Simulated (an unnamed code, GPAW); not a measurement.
**BiAs (model structure): second-harmonic generation and kin**

How strongly does BiAs (model structure) double the frequency of light? The cell was made here by substitution or stacking, whether or not such a phase is known. The cell is first relaxed with the unnamed code.

Main program and level: GPAW 26.7.0; DFT, PBE, plane-wave PAW (GPAW data sets), scalar-relativistic, independent-particle second-harmonic generation.

## 1. Set-up

The cell holds 2 atoms: 1 Bi and 1 As. Cell: a = 4.193 Å, b = 4.193 Å, c = 26.672 Å, α = 90.0°, β = 90.0°, γ = 60.0°. All Sb replaced by Bi in a single layer of SbAs. Vacuum lies along c. The height across the vacuum is the one that the program set for its solve, not the one typed.

## 2. Relaxation

The structure was built or cut out here, so it is relaxed before any spectrum is computed.

This step: DFT, PBE, plane-wave PAW, default files, scalar-relativistic, relaxation (unnamed code).

The input, input.yaml:

```yaml
crystal:
  lattice:
    - [4.1930637839, 0.0, 0.0]
    - [2.096531892, 3.6312997566, 0.0]
    - [0.0, 0.0, 17.39222307]
  atoms:
    - { symbol: Bi, position: [0.6666666667, 0.6666666667, 0.54128088] }
    - { symbol: As, position: [0.0, 0.0, 0.45871912] }
  periodic: [true, true, false]
kpoints:
  mp_grid: { grid: [6, 6, 1] }
scf:
  occupations: { method: fermi_dirac, width: 0.05 }
hamiltonian:
  xc: pbe
output:
  forces: true
  stress: true
relax:
  f_tol: 0.02
  max_steps: 50
  cell: {}
```

The run is started by

```sh
dft run input.yaml --threads 1 --pin off --max-ram 4096MiB --backend cpu --events-out ev --progress --plain --runs-dir out
```

Numbers of over 12 decimals in the logs are rounded to 6 here.

What it wrote:

```text
[...]
--- Relaxed structure (6 steps of the walk, 5 accepted, 1 SCFs on fresh bases) ---
  F+E_penalty+E_count = -17252.47527113 eV   max|allowed force component| = 1.932e-3 eV/Å   (the final SCF, on the basis selected at the relaxed cell)
  cell:  # Å, volume = 370.4345 Å³
    - [4.004642, -2.7570256272632003e-11, 0]
    - [2.002321, 3.468122, 0]
    - [0, 0, 26.671865]
  atoms:
    - { symbol: Bi, position: [0.666667, 0.666667, 0.355018] }
    - { symbol: As, position: [1.599224587641545e-17, 0, 0.297063] }
[key lines of the parts left out:]
SCF converged after 7 iterations
Free energy (F): -17252.475271 eV
Fermi energy:    -4.267992 eV
P = ½ c Tr σ = 0.0050 N/m
```

Elapsed: 33 s, on 1 thread of Arm Neoverse V1, shared host; peak memory 0.48 GiB.

With the open boundary the program solves in a cell lengthened to 26.7 Å along the normal; volumes below are of that cell.

Step by step:

```csv
step,energy less that of the first step (eV),largest force component (eV/Å),volume (Å³)
1,0.0000,0.3712,406.11
2,0.0167,1.2068,382.40
3,-0.0473,0.0778,394.49
4,-0.0703,0.1296,384.17
5,-0.0834,0.0452,369.21
6,-0.0836,0.0017,370.43
7*,-0.0827,0.0019,370.43
```

Relaxation steps marked * repeat the geometry before them on a plane-wave basis chosen anew for their cell, so energy and pressure can jump there. Relaxation step 2 was tried and not accepted.

Forces are held to the 6 operations that the run works with; a distortion that breaks them can't arise in this run.

```csv
cell as run,before,after,change
a (Å),4.193,4.005,-4.5 %
b (Å),4.193,4.005,-4.5 %
```

The atoms that moved most (Å, along periodic axes as changes of fractional coordinates times the final cell, across vacuum about the mean position):

```
atom     dx     dy      dz  length
 Bi1  0.000  0.000   0.055   0.055
 As2  0.000  0.000  -0.055   0.055
```

The relaxed structure:

```cif
data_structure
_symmetry_space_group_name_H-M 'P 1'
_symmetry_Int_Tables_number 1
_cell_length_a 4.0046
_cell_length_b 4.0046
_cell_length_c 26.6719
_cell_angle_alpha 90.000
_cell_angle_beta 90.000
_cell_angle_gamma 60.000
_cell_volume 370.43
loop_
_atom_site_label
_atom_site_type_symbol
_atom_site_fract_x
_atom_site_fract_y
_atom_site_fract_z
_atom_site_occupancy
Bi1 Bi 0.66667 0.66667 0.35502 1
As2 As 0.00000 0.00000 0.29706 1
```

The relaxation ends with a largest force component of 0.0019 eV/Å.

## 3. Ground state

First the ground state: is it a metal or has it a gap?

This step: DFT, PBE, plane-wave PAW (GPAW data sets), scalar-relativistic, ground state (GPAW 26.7.0).

The cell differs from the one that the last finished run ended in (c 26.672 → 17.392 Å).

The input, gs.py:

```python
from ase import Atoms
from ase.dft.bandgap import bandgap
from gpaw import GPAW, PW, FermiDirac

atoms = Atoms(['Bi', 'As'],
              cell=[[4.004642134691, -0.000000000029, 0.000000000000],
                    [2.002321067370, 3.468121821693, 0.000000000000],
                    [0.000000000000, 0.000000000000, 17.392223070000]],
              scaled_positions=[[0.666666666667, 0.666666666667, 0.544438812700],
                                [0.000000000000, 0.000000000000, 0.455561187300]],
              pbc=[True, True, False])
atoms.calc = GPAW(mode=PW(450), xc='PBE', kpts={'size': (7, 7, 1), 'gamma': True},
                  occupations=FermiDirac(0.05), maxiter=150, txt='gs.txt')
print('energy (eV)', atoms.get_potential_energy())
print('Fermi level (eV)', atoms.calc.get_fermi_level())
print('valence electrons', atoms.calc.get_number_of_electrons())
print('gap (eV)', bandgap(atoms.calc, output=None)[0])
print('direct gap (eV)', bandgap(atoms.calc, direct=True, output=None)[0])
atoms.calc.write('gs.gpw')
```

The run is started by

```sh
OMP_NUM_THREADS=1 python gs.py
```

What it wrote:

```text
__  _  _
 | _ |_)|_||  |
 |__||  | ||/\| - 26.7.0

Versions:
  Python: 3.12.14
  ASE:    3.29.0
  Numpy:  2.5.5
  Scipy:  1.18.1
  Libxc:  7.0.0

Input parameters:
  mode=PW(ecut=450.000000),
  kpts=MonkhorstPack(size=(7, 7, 1), gamma=True),
  maxiter=150,
  occupations=Occupations(name='fermi-dirac', width=0.05, fixmagmom=False),
  xc=XC(name='PBE')

Diagonalizing LCAO Hamiltonian
Converting LCAO to pw mode

[...]
|          3 |       -24.775 |     2.000 |
[...]
|         11 |         0.894 |     0.000 |
|         12 |         0.894 |     0.000 |

Gap: 1.095 eV
Transition (v -> c):
  (s=0, k=0, n=9, [0.00, 0.00, 0.00]) -> (s=0, k=0, n=10, [0.00, 0.00, 0.00])
No difference between direct/indirect transitions
vacuum-level: 2.495  # V

--- standard output ---
energy (eV) -9.142422
Fermi level (eV) -1.791680
valence electrons 20.0
gap (eV) 1.094532
direct gap (eV) 1.094532
[key lines of the parts left out:]
Converged in 11 steps
Free energy:      -9.142423
dipole moment: (-17.444885, -10.071809, 0.097517)  # |e|*Ang
```

Numbers from this step:

* energy: -9.142 eV
* Fermi energy: -1.792 eV
* gap on the k-mesh: 1.095 eV
* direct gap on the mesh: 1.095 eV
* electrons: 20

There is a gap, 1.09 eV on this mesh (points off the mesh can give less).

## 4. Momentum matrix elements

Second-order sums need momentum matrix elements between all pairs of bands on a mesh that isn't folded by the point group.

This step: DFT, PBE, plane-wave PAW (GPAW data sets), scalar-relativistic, bands at fixed density, momentum matrix elements (GPAW 26.7.0).

The input, nlo.py:

```python
from ase.dft.bandgap import bandgap
from gpaw import GPAW, FermiDirac
from gpaw.nlopt.matrixel import make_nlodata

calc = GPAW('gs.gpw').fixed_density(kpts={'size': (18, 18, 1), 'gamma': True}, nbands=26, convergence={'bands': 20},
                                    occupations=FermiDirac(0.001), symmetry={'point_group': False, 'time_reversal': True}, txt='nlo.txt')
print('gap (eV)', bandgap(calc, output=None)[0])
print('direct gap (eV)', bandgap(calc, direct=True, output=None)[0])
print('top band over the Fermi level (eV)', min(calc.get_eigenvalues(kpt=k)[19] for k in range(len(calc.get_ibz_k_points()))) - calc.get_fermi_level())
calc.write('nlo.gpw', mode='all')
make_nlodata('nlo.gpw', ni=0, nf=20).write('mml.npz')
```

The run is started by

```sh
OMP_NUM_THREADS=1 python nlo.py
```

What it wrote:

```text
Diagonalizing LCAO Hamiltonian
Converting LCAO to pw mode
convergence criteria:
- Maximum integral of absolute [eigenst]ate change: 4e-08 eV^2 / valence electron
maximum number of iterations: 150

SCF iterations
|iter     |      energy | eigst |  dens |
|iter:   1||             | +2.23 |       |
|iter:   2||             | +0.83 |       |
|iter:   3||             | -0.69 |       |
|iter:   4||             | -2.43 |       |
|iter:   5||             | -4.03 |       |
|iter:   6||             | -5.45 |       |
|iter:   7||             | -6.80 |       |
[...]
Python: 3.12.14
  ASE:    3.29.0
  Numpy:  2.5.5
  Scipy:  1.18.1
  Libxc:  7.0.0

Input parameters:
  mode=PW(ecut=450.000000),
  convergence={'bands': 20},
  gpts=array([20, 20, 90]),
  kpts=MonkhorstPack(size=(18, 18, 1), gamma=True),
  maxiter=150,
  nbands=26,
  occupations=Occupations(name='fermi-dirac', width=0.001, fixmagmom=False),
  parallel={},
  symmetry=Symmetry(point_group=False),
  xc=XC(name='PBE')

--- standard output ---
gap (eV) 1.094532
direct gap (eV) 1.094532
top band over the Fermi level (eV) 8.014813
Calculating momentum matrix elements for spin channel 0.
```

## 5. Second-harmonic generation

The second-order response, which needs sums over three bands.

This step: DFT, PBE, plane-wave PAW (GPAW data sets), scalar-relativistic, independent-particle second-harmonic generation (GPAW 26.7.0).

The input, shg.py:

```python
import numpy as np
from gpaw.mpi import world
from gpaw.nlopt.basic import NLOData
from gpaw.nlopt.shg import get_shg

nlodata = NLOData.load('mml.npz', comm=world)
w = np.linspace(0.05, 6, 121)
for pol in ['xxy', 'xxz', 'zxx', 'zzz']:
    x = get_shg(nlodata, freqs=w, eta=0.1, pol=pol, eshift=1.0, gauge='lg', out_name=f'shg_{pol}.npy')
    np.savetxt(f'shg_{pol}.txt', np.c_[w, x[1].real * 1e12, x[1].imag * 1e12], fmt='%.5g', header='eV, Re and Im chi(2) in pm/V')
```

The run is started by

```sh
OMP_NUM_THREADS=1 python shg.py
```

What it wrote:

```text

--- standard output ---
Calculating SHG spectrum (in 1 cores).
Calculation in the lg gauge for element xxy.

Calculating SHG spectrum (in 1 cores).
Calculation in the lg gauge for element xxz.

Calculating SHG spectrum (in 1 cores).
Calculation in the lg gauge for element zxx.

Calculating SHG spectrum (in 1 cores).
Calculation in the lg gauge for element zzz.
```

Numbers from this step:

| Property | Result |
| --- | --- |
| largest chi(2) component at low energy | 115.3 nm pm/V |
| largest chi(2) at a resonance | 810.5 nm pm/V |

Table of |χ(2)(−2ω;ω,ω)| by pump photon energy; values in nm pm/V:

```
pump photon energy (eV)   xxy   xxz   zxx   zzz
                    0.5   139  68.8  58.2  14.1
                    1.0   305   140  93.0  15.9
                    1.5   523   163   236  25.3
                    2.0   802   142   274  31.0
                    2.5   227  78.9   114  84.5
                    3.0   166  57.5  14.0   116
                    3.5  72.0  33.5  50.9  26.4
                    4.0  46.6  46.8  47.0   124
                    4.5  21.3  55.3   177  42.3
                    5.0  28.1  41.3  56.6  55.5
                    5.5  10.3  6.65  37.3  39.4
                    6.0  7.25  16.0  5.44  17.9
```

## 6. Shift current

The shift current is the intrinsic part of the bulk photovoltaic effect.

This step: DFT, PBE, plane-wave PAW (GPAW data sets), scalar-relativistic, independent-particle shift current (GPAW 26.7.0).

The input, shift.py:

```python
import numpy as np
from ase.units import Ha
from gpaw.mpi import world
from gpaw.nlopt.basic import NLOData
from gpaw.nlopt.shift import get_shift

nlodata = NLOData.load('mml.npz', comm=world)
w = np.linspace(0.0, 8, 121)
for pol in ['xxy', 'xxz', 'zxx', 'zzz']:
    x = get_shift(nlodata, freqs=w, eta=0.1, pol=pol, eshift=1.0 / Ha, Etol=0.01, out_name=f'shift_{pol}.npy')
    np.savetxt(f'shift_{pol}.txt', np.c_[w, x[1].real * 1e6], fmt='%.5g', header='eV, sigma in uA/V^2')
```

The run is started by

```sh
OMP_NUM_THREADS=1 python shift.py
```

What it wrote:

```text

--- standard output ---
Calculating shift current (in 1 cores).
Calculation for element xxy.

Calculating shift current (in 1 cores).
Calculation for element xxz.

Calculating shift current (in 1 cores).
Calculation for element zxx.

Calculating shift current (in 1 cores).
Calculation for element zzz.
```

Read-outs, printed or worked out from the files:

| Property | Result |
| --- | --- |
| largest shift conductivity in size | 52.37 nm uA/V² |

Table of shift-current conductivity by photon energy; values in nm uA/V²:

```
photon energy (eV)      xxy     xxz     zxx      zzz
              0.00        0       0       0        0
              0.25  -0.0751  0.0134  0.0204  0.00298
              0.50   -0.157  0.0275  0.0429  0.00600
              0.75   -0.254  0.0430  0.0703  0.00912
              1.00   -0.381  0.0613   0.107   0.0124
              1.25   -0.567  0.0855   0.166   0.0158
              1.50   -0.887   0.126   0.278   0.0194
              1.75    -1.64   0.246   0.599   0.0230
              2.00    -5.87    1.25    2.89   0.0262
              2.25    -6.61   0.624    2.37   0.0263
              2.50    -22.9  -0.530    5.16  -1.4e-4
              2.75    -13.7   -6.80    2.59  -0.0796
              3.00    -35.2   -7.57    6.51   -0.146
              3.25    -39.8    11.6    9.89    0.143
              3.50    -44.0    22.8    9.34    0.285
              3.75    -35.4    14.5    7.14    0.101
              4.00    -31.2    12.3    4.76  -0.0338
              4.25    -36.6    11.0    5.15    0.223
              4.50    -12.5    13.6    5.98   -0.165
              4.75    -2.68    11.5    3.71    0.757
              5.00    -8.94    9.87    3.92     2.27
              5.25     4.89    10.2    5.33     6.19
              5.50    -11.2    10.7    5.05     4.44
              5.75    -8.90    12.1    4.76     8.67
              6.00    -6.72    3.87    4.27     9.41
              6.25    -10.2    15.5    3.59     11.9
              6.50    -5.34    9.76    3.25     11.7
              6.75    -1.86    2.03    2.26     7.40
              7.00   -0.940    5.21    2.58     7.14
              7.25    -1.23    2.30    2.14     6.75
              7.50     1.21    1.64    1.37     3.49
              7.75   -0.238    2.41    1.50     2.85
              8.00   -0.877    3.77    1.60     2.69
```

## 7. Scissors in SHG of 2 eV

A scissors shift moves all empty bands up rigidly, as a cheap stand-in for the quasiparticle correction.

This step: DFT, PBE, plane-wave PAW (GPAW data sets), scalar-relativistic, independent-particle second-harmonic generation (GPAW 26.7.0).

The input, shg.py:

```python
import numpy as np
from gpaw.mpi import world
from gpaw.nlopt.basic import NLOData
from gpaw.nlopt.shg import get_shg

nlodata = NLOData.load('mml.npz', comm=world)
w = np.linspace(0.05, 6, 121)
for pol in ['xxy', 'xxz']:
    x = get_shg(nlodata, freqs=w, eta=0.2, pol=pol, eshift=2.0, gauge='lg', out_name=f'shg_{pol}.npy')
    np.savetxt(f'shg_{pol}.txt', np.c_[w, x[1].real * 1e12, x[1].imag * 1e12], fmt='%.5g', header='eV, Re and Im chi(2) in pm/V')
```

The run is started by

```sh
OMP_NUM_THREADS=1 python shg.py
```

What it wrote:

```text

--- standard output ---
Calculating SHG spectrum (in 1 cores).
Calculation in the lg gauge for element xxy.

Calculating SHG spectrum (in 1 cores).
Calculation in the lg gauge for element xxz.
```

Numbers from this step:

- largest chi(2) component at low energy: 60.03 nm pm/V
- largest chi(2) at a resonance: 387.0 nm pm/V

|χ(2)(−2ω;ω,ω)| against pump photon energy; values in nm pm/V:

```
pump photon energy (eV)   xxy   xxz
                    0.2  60.9  33.2
                    0.4  63.6  34.4
                    0.6  68.8  36.7
                    0.8  77.2  40.3
                    1.0  90.8  46.1
                    1.2   114  55.7
                    1.4   152  70.5
                    1.6   191  76.6
                    1.8   227  79.6
                    2.0   294   100
                    2.2   359   114
                    2.4   386   104
                    2.6   336  90.4
                    2.8   243  82.3
                    3.0   168  64.9
                    3.2   130  53.0
                    3.4   103  48.6
                    3.6  78.4  45.2
                    3.8  54.7  44.8
                    4.0  29.8  39.0
                    4.2  12.8  38.6
                    4.4  11.7  37.6
                    4.6  27.5  28.4
                    4.8  42.6  5.75
                    5.0  42.0  15.0
                    5.2  30.8  29.4
                    5.4  27.4  33.3
                    5.6  21.3  30.3
                    5.8  15.4  25.8
                    6.0  21.0  19.3
```

The low-energy χ(2) xxy goes from 115 to 60.0 nm pm/V.

## 8. Outcome

| Property | Result |
| --- | --- |
| largest chi(2) component at low energy (second-harmonic generation, xxy, scissors 1 eV) | 115 nm pm/V |
| largest shift conductivity in size (shift current, scissors 1 eV) | 52.4 nm uA/V² |
| largest chi(2) component at low energy (scissors in SHG of 2 eV, xxy) | 60.0 nm pm/V |

**Reading.** χ(2) at low energy, read on the largest component that both runs hold, moves in “scissors in SHG of 2 eV” (-48 %). The largest component at low energy is 115 nm pm/V with a scissors shift of 1 eV; the highest resonance of the components run reaches 810 nm pm/V on the program's fine grid, a height that hangs on mesh and broadening. Heights and fine structure depend on the k-mesh and the broadening typed. These are independent-particle sums without local fields or excitons; the scissors shift is typed, and χ(2) falls as the gap grows. The scripts print values over the cell's volume; the tables give them times the cell height, 1.74 nm. Spin-orbit coupling is left out although heavy atoms are present.

[Machine, clock and banner lines and Python warnings are left out of the logs.]

[Logs are printed without paths, hosts, clocks, repeated set-up lines and the standing remarks that a program may print on its own settings, such as how far it seeks lower states.]

[Hosts, paths, dates, database ids (printed as entryN), source tags and the programs' standing remarks are cut or masked in the printed files.]
